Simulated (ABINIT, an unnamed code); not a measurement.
The system is AlAs, space group F-43m.

```
Al As
1.0
     0.00000    2.80630    2.80630
     2.80630    0.00000    2.80630
     2.80630    2.80630    0.00000
Al As
1 1
Direct
  0.00000 0.00000 0.00000
  0.25000 0.25000 0.25000
```

Method: DFT LDA, scalar-relativistic, plane waves, HGH norm-conserving pseudopotentials (ABINIT 10.8.3). Settings: cutoff 20 Ha, 6×6×6 k-mesh, nonlocal form Legendre, fixed occupations, q point (0, 0, 0), field response on, Raman on, tolvrs 1.00e-10.

Give the Born charge (rows field, columns displacement), before the sum rule at this level of theory.

Neutrality makes the Born charges add up to zero. The most electronegative element, As, alone carries negative charge. Mean Born charge (rows field, columns displacement), before the sum rule: Al1 2.14, As2 -2.14 e.

Born charge (rows field, columns displacement), before the sum rule (e), principal values of the symmetric part by kind of site:

| atom | atoms with these values | low | middle | high | mean |
| --- | --- | --- | --- | --- | --- |
| Al1 | 1 | 2.14 | 2.14 | 2.14 | 2.14 |
| As2 | 1 | -2.14 | -2.14 | -2.14 | -2.14 |

In full for Al1:

```
2.14 0.00 0.00
0.00 2.14 0.00
0.00 0.00 2.14
```

Measured cost of this study's runs, whether or not they are used above (ABINIT, LDA, AlAs, 2 atoms, k-mesh 6×6×6, cutoff 20 Ha), all on 2 MPI ranks of Arm Neoverse V2, shared host:

| run | wall time |
| --- | --- |
| single point | 2.4 s |
| zone-centre linear response | 3.3 min |

Each time is that of one step. Some steps read the files of earlier runs, which need not all be listed here.

[Host names and launcher messages were left out of these logs when they were recorded.]

[Logs are printed without paths, hosts, clocks, repeated set-up lines and the standing remarks that a program may print on its own settings, such as how far it seeks lower states.]

[Hosts, paths, dates, database ids (printed as entryN), source tags and the programs' standing remarks are cut or masked in the printed files.]
